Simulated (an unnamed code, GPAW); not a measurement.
# Cost against accuracy in the optics of WS2 (model structure), part 2 of 2

Aim: to see which settings the spectrum of WS2 (model structure) depends on, and what each costs. The structure is a model built here, which may or may not match a known phase. The cell is first relaxed with the unnamed code.

GPAW 26.7.0; DFT, LDA, plane-wave PAW (GPAW data sets), scalar-relativistic, RPA, optical limit.

So far. Step 3 (Ground state): There is a gap, 2.33 eV on this mesh (points off the mesh can give less), so no carriers' term is needed. Step 7 (Scissors of 1.5 eV): The static polarisability goes from 5.43 to 4.08 Å and the strongest peak goes from 4.20 to 5.69 eV.

### 8. One more variant

In this try the input is made faulty on purpose, to show what that does.

Input file df.py:

```python
from gpaw.response.df import DielectricFunction

df = DielectricFunction('full.gpw', frequencies={'type': 'nonlinear', 'domega0': 0.03, 'omega2': 8},
                        ecut=80,
                        eta=0.15,
                        nbands=45,
                        txt='df.txt')
for direction in ['z']:
    df.get_dielectric_function(xc='RPA', direction=direction, filename=f'df_{direction}.csv')
```

Launch:

```console
OMP_NUM_THREADS=1 python df.py
```

Numbers of over 12 decimals in the logs are rounded to 6 here.

What it wrote:

```text
Using integrator: PointIntegrator
NonLinearFrequencyDescriptor(from 0.000 to 98.221 eV, 539 points)
Nonperiodic BCs:  [False False  True]
Using integrator: PointIntegrator
NonLinearFrequencyDescriptor(from 0.000 to 98.221 eV, 539 points)
Nonperiodic BCs:  [False False  True]

Calculating chi0 body with:
    Ground state adapter containing:
    Number of spins: 1
    Number of kpoints: 576
    Number of irreducible kpoints: 61
    Number of completely occupied states: 13
    Number of partially occupied states: 13

    Linear response parametrization:
    q_c: [0.0, 0.0, 0.0]
    Number of frequency points: 539
    Planewave cutoff: 80.0
    Number of bands: 45
    Number of planewaves: 255
    Broadening (eta): 0.15

Integrating chi0 body.

Symmetries of q_c:
    Direct symmetries (Uq -> q): 12
    Indirect symmetries (TUq -> q): 12
In total 24 allowed symmetries.

61 groups of equivalent kpoints. 89.409722% reduction.

Integral kind: spectral function

Calculating chi0 optical extensions with:
    Ground state adapter containing:
    Number of spins: 1
    Number of kpoints: 576
    Number of irreducible kpoints: 61
    Number of completely occupied states: 13
    Number of partially occupied states: 13

    Linear response parametrization:
    Number of frequency points: 539
    Planewave cutoff: 80.0
    Number of bands: 45
    Number of planewaves: 255
    Broadening (eta): 0.15
Integrating chi0 head and wings.

Symmetries of q_c:
    Direct symmetries (Uq -> q): 12
    Indirect symmetries (TUq -> q): 12
In total 24 allowed symmetries.

61 groups of equivalent kpoints. 89.409722% reduction.

Integral kind: spectral function wings
```

The run finished. A setting was moved off its sound value on purpose, so it serves as a test and not as the result.

The fault put into the input: no Coulomb truncation for a sheet.

The base run's input doesn't have this fault.

### 9. Broadening, 0.5 eV

The broadening is typed; it stands in for lifetimes and for the finite mesh, and it sets peak heights.

Input file df.py:

```python
from gpaw.response.df import DielectricFunction

df = DielectricFunction('full.gpw', frequencies={'type': 'nonlinear', 'domega0': 0.03, 'omega2': 8},
                        ecut=80,
                        eta=0.5,
                        nbands=45,
                        truncation='2D',
                        txt='df.txt')
for direction in ['x']:
    df.get_polarizability(xc='RPA', direction=direction, filename=f'df_{direction}.csv')
```

Launch:

```console
OMP_NUM_THREADS=1 python df.py
```

What it wrote:

```text
Using integrator: PointIntegrator
NonLinearFrequencyDescriptor(from 0.000 to 98.221 eV, 539 points)
Nonperiodic BCs:  [False False  True]
Using integrator: PointIntegrator
NonLinearFrequencyDescriptor(from 0.000 to 98.221 eV, 539 points)
Nonperiodic BCs:  [False False  True]

Calculating chi0 body with:
    Ground state adapter containing:
    Number of spins: 1
    Number of kpoints: 576
    Number of irreducible kpoints: 61
    Number of completely occupied states: 13
    Number of partially occupied states: 13

    Linear response parametrization:
    q_c: [0.0, 0.0, 0.0]
[...]
Calculating chi0 optical extensions with:
    Ground state adapter containing:
    Number of spins: 1
    Number of kpoints: 576
    Number of irreducible kpoints: 61
    Number of completely occupied states: 13
    Number of partially occupied states: 13

    Linear response parametrization:
    Number of frequency points: 539
    Planewave cutoff: 80.0
    Number of bands: 45
    Number of planewaves: 255
    Broadening (eta): 0.5
Integrating chi0 head and wings.

Symmetries of q_c:
    Direct symmetries (Uq -> q): 12
    Indirect symmetries (TUq -> q): 12
In total 24 allowed symmetries.

61 groups of equivalent kpoints. 89.409722% reduction.

Integral kind: spectral function wings
```

Read-outs, printed or worked out from the files:

| Quantity | Value |
| --- | --- |
| static polarisability along x | 5.351 Å |
| strongest absorbance peak | 4.445 eV |
| peak absorbance | 14.34 % |

The absorbance of the free sheet has structure finer than the step of the table below, so its rows give means over 0.5 eV, whole bins alone (the curve runs from 0 to 17.4 eV). Peaks (eV: height): base run 3.38: 16.5, 4.20: 17.8, 11.48: 12.0; broadening, 0.5 eV 4.42: 14.3.

The runs together. Table of absorbance of the free sheet by photon energy; means over each step:

| photon energy (eV) | base run (%) | broadening, 0.5 eV (%) |
| --- | --- | --- |
| 0.5 | 0.0199 | 0.0627 |
| 1.0 | 0.0903 | 0.276 |
| 1.5 | 0.315 | 0.830 |
| 2.0 | 1.76 | 2.23 |
| 2.5 | 4.17 | 4.94 |
| 3.0 | 11.8 | 9.31 |
| 3.5 | 15.4 | 12.4 |
| 4.0 | 15.5 | 13.7 |
| 4.5 | 15.8 | 14.3 |
| 5.0 | 15.2 | 14.1 |
| 5.5 | 13.6 | 13.4 |
| 6.0 | 13.4 | 13.1 |
| 6.5 | 13.6 | 13.2 |
| 7.0 | 14.4 | 13.2 |
| 7.5 | 12.9 | 12.3 |
| 8.0 | 9.77 | 10.9 |
| 8.5 | 10.1 | 10.5 |
| 9.0 | 10.5 | 10.4 |
| 9.5 | 9.36 | 10.1 |
| 10.0 | 10.6 | 10.4 |
| 10.5 | 10.9 | 10.6 |
| 11.0 | 10.9 | 10.6 |
| 11.5 | 11.3 | 10.4 |
| 12.0 | 9.45 | 9.72 |
| 12.5 | 9.09 | 9.12 |
| 13.0 | 8.21 | 8.52 |
| 13.5 | 8.21 | 8.14 |
| 14.0 | 7.62 | 7.66 |
| 14.5 | 6.79 | 7.08 |
| 15.0 | 6.30 | 6.58 |
| 15.5 | 5.93 | 6.20 |
| 16.0 | 5.71 | 5.91 |
| 16.5 | 5.66 | 5.58 |
| 17.0 | 4.50 | 4.91 |

The static polarisability goes from 5.43 to 5.35 Å and the strongest peak goes from 4.20 to 4.45 eV.

### 10. Coarser mesh, 12×12×1

The spectrum is a sum over the zone, so the mesh is the first thing to converge.

This step: DFT, LDA, plane-wave PAW (GPAW data sets), scalar-relativistic, bands at fixed density (GPAW 26.7.0).

Input file nscf.py:

```python
from ase.dft.bandgap import bandgap
from gpaw import GPAW, FermiDirac

calc = GPAW('gs.gpw').fixed_density(kpts={'size': (12, 12, 1), 'gamma': True}, nbands=51, convergence={'bands': 45},
                                    occupations=FermiDirac(0.001), txt='nscf.txt')
print('gap (eV)', bandgap(calc, output=None)[0])
print('direct gap (eV)', bandgap(calc, direct=True, output=None)[0])
print('top band over the Fermi level (eV)', min(calc.get_eigenvalues(kpt=k)[44] for k in range(len(calc.get_ibz_k_points()))) - calc.get_fermi_level())
calc.write('full.gpw', mode='all')
```

Launch:

```console
OMP_NUM_THREADS=1 python nscf.py
```

What it wrote:

```text
Diagonalizing LCAO Hamiltonian
Converting LCAO to pw mode
convergence criteria:
- Maximum integral of absolute [eigenst]ate change: 4e-08 eV^2 / valence electron
maximum number of iterations: 150

SCF iterations
|iter     |      energy | eigst |  dens |
|iter:   1||             | +3.30 |       |
|iter:   2||             | +1.95 |       |
|iter:   3||             | +0.98 |       |
[...]
|iter:  15||             | -6.92 |       |
|iter:  16||             | -7.32 |       |
|iter:  17||             | -7.66c|       |
SCF steps: 17
  __  _  _
 | _ |_)|_||  |
 |__||  | ||/\| - 26.7.0

Versions:
  Python: 3.12.14
  ASE:    3.29.0
  Numpy:  2.5.5
  Scipy:  1.18.1
  Libxc:  7.0.0

Input parameters:
  mode=PW(ecut=400.0),
  convergence={'bands': 45},
  gpts=array([15, 15, 90]),
  kpts=MonkhorstPack(size=(12, 12, 1), gamma=True),
  maxiter=150,
  nbands=51,
  occupations=Occupations(name='fermi-dirac', width=0.001, fixmagmom=False),
  parallel={},
  xc=XC(name='LDA')

--- standard output ---
gap (eV) 1.988096
direct gap (eV) 1.988096
top band over the Fermi level (eV) 17.766204
```

### 11. Dielectric function on the coarser mesh, 12×12×1

A change of the response mesh tests the sum over the zone.

This step: DFT, LDA, plane-wave PAW (GPAW data sets), scalar-relativistic, RPA, optical limit (GPAW 26.7.0).

Changes to df.py since step 9:

```diff
@@ -4,3 +4,3 @@
                         ecut=80,
-                        eta=0.5,
+                        eta=0.15,
                         nbands=45,
```

Launch:

```console
OMP_NUM_THREADS=1 python df.py
```

What it wrote:

```text
Using integrator: PointIntegrator
NonLinearFrequencyDescriptor(from 0.000 to 98.221 eV, 539 points)
Nonperiodic BCs:  [False False  True]
Using integrator: PointIntegrator
NonLinearFrequencyDescriptor(from 0.000 to 98.221 eV, 539 points)
Nonperiodic BCs:  [False False  True]

Calculating chi0 body with:
    Ground state adapter containing:
    Number of spins: 1
    Number of kpoints: 144
    Number of irreducible kpoints: 19
    Number of completely occupied states: 13
    Number of partially occupied states: 13

    Linear response parametrization:
    q_c: [0.0, 0.0, 0.0]
[...]
Calculating chi0 optical extensions with:
    Ground state adapter containing:
    Number of spins: 1
    Number of kpoints: 144
    Number of irreducible kpoints: 19
    Number of completely occupied states: 13
    Number of partially occupied states: 13

    Linear response parametrization:
    Number of frequency points: 539
    Planewave cutoff: 80.0
    Number of bands: 45
    Number of planewaves: 255
    Broadening (eta): 0.15
Integrating chi0 head and wings.

Symmetries of q_c:
    Direct symmetries (Uq -> q): 12
    Indirect symmetries (TUq -> q): 12
In total 24 allowed symmetries.

19 groups of equivalent kpoints. 86.805556% reduction.

Integral kind: spectral function wings
```

Numbers from this step:

```
static polarisability along x : 5.439 Å
```

The sum runs over mesh points 0.19 Å⁻¹ apart with no interpolation, so peaks are partly noise of the mesh and static values carry its error.

The absorbance of the free sheet has structure finer than the step of the table below, so its rows give means over 0.5 eV, whole bins alone (the curve runs from 0 to 17.4 eV). Peaks (eV: height): base run 3.38: 16.5, 4.20: 17.8, 11.48: 12.0; dielectric function on the coarser mesh, 12×12×1 3.34: 16.7, 4.20: 19.5, 4.98: 18.7, 5.82: 14.6, 6.99: 14.8, 8.96: 11.4, 11.56: 12.1.

The runs together. Table of absorbance of the free sheet by photon energy; means over each step:

| photon energy (eV) | base run (%) | dielectric function on the coarser mesh, 12×12×1 (%) |
| --- | --- | --- |
| 0.5 | 0.0199 | 0.0202 |
| 1.0 | 0.0903 | 0.0931 |
| 1.5 | 0.315 | 0.356 |
| 2.0 | 1.76 | 1.66 |
| 2.5 | 4.17 | 4.45 |
| 3.0 | 11.8 | 11.5 |
| 3.5 | 15.4 | 15.6 |
| 4.0 | 15.5 | 15.6 |
| 4.5 | 15.8 | 14.7 |
| 5.0 | 15.2 | 16.7 |
| 5.5 | 13.6 | 12.3 |
| 6.0 | 13.4 | 14.0 |
| 6.5 | 13.6 | 13.3 |
| 7.0 | 14.4 | 14.4 |
| 7.5 | 12.9 | 13.4 |
| 8.0 | 9.77 | 9.32 |
| 8.5 | 10.1 | 10.2 |
| 9.0 | 10.5 | 10.6 |
| 9.5 | 9.36 | 9.15 |
| 10.0 | 10.6 | 10.8 |
| 10.5 | 10.9 | 10.7 |
| 11.0 | 10.9 | 10.9 |
| 11.5 | 11.3 | 11.3 |
| 12.0 | 9.45 | 9.63 |
| 12.5 | 9.09 | 8.73 |
| 13.0 | 8.21 | 8.39 |
| 13.5 | 8.21 | 8.10 |
| 14.0 | 7.62 | 7.92 |
| 14.5 | 6.79 | 6.37 |
| 15.0 | 6.30 | 6.67 |
| 15.5 | 5.93 | 5.69 |
| 16.0 | 5.71 | 5.70 |
| 16.5 | 5.66 | 5.79 |
| 17.0 | 4.50 | 4.38 |

The static polarisability hardly moves (5.43 to 5.439 Å).

### 12. Result

Missteps, static runs and runs along another axis are left out of this table.

The series side by side:

| no. | run | static polarisability along x (Å) |
| --- | --- | --- |
| 1 | dielectric function, RPA | 5.43 |
| 2 | scissors of 1.5 eV | 4.084 |
| 3 | broadening, 0.5 eV | 5.351 |
| 4 | dielectric function on the coarser mesh, 12×12×1 (k not converged) | 5.439 |

### 13. What came out

| Property | Result |
| --- | --- |
| static polarisability along x | 5.43 Å |
| strongest absorbance peak | 4.20 eV |
| peak absorbance | 17.8 % |

In words: The static polarisability, missteps apart, moves most in “scissors of 1.5 eV” (-25 %) and “broadening, 0.5 eV” (-1 %). It changes by under 1 % in “dielectric function on the coarser mesh, 12×12×1”. In the base run the highest peak of the absorbance is 17.8 % of normally incident light, at 4.20 eV (E ∥ x, up to 17 eV). Across the runs of step 12 the static polarisability along x runs from 4.08 Å (scissors of 1.5 eV) to 5.44 Å (dielectric function on the coarser mesh, 12×12×1 (k not converged)). Excitons and phonon-assisted transitions are missing; LDA gaps are as a rule too small, which pulls the onset down and the polarisability up. Spin-orbit coupling is left out although heavy atoms are present. The sum runs over mesh points, so small or evenly spaced maxima can still be ripples of the mesh. The curves end at 17 eV, about where the summed bands run out. GPAW gives the polarisability directly, with the Coulomb interaction cut off across the sheet. In this version of GPAW the matrix elements of the optical limit are incomplete, which can lower ε − 1 by up to a tenth where first-row anions or d states rule, and shift it by more in d metals. Besides steps told in other documents, this task had 1 run with a known fault of program or setting; those not told in a step above aren't shown.

[Machine, clock and banner lines and Python warnings are left out of the logs.]

[Logs are printed without paths, hosts, clocks, repeated set-up lines and the standing remarks that a program may print on its own settings, such as how far it seeks lower states.]

[Hosts, paths, dates, database ids (printed as entryN), source tags and the programs' standing remarks are cut or masked in the printed files.]
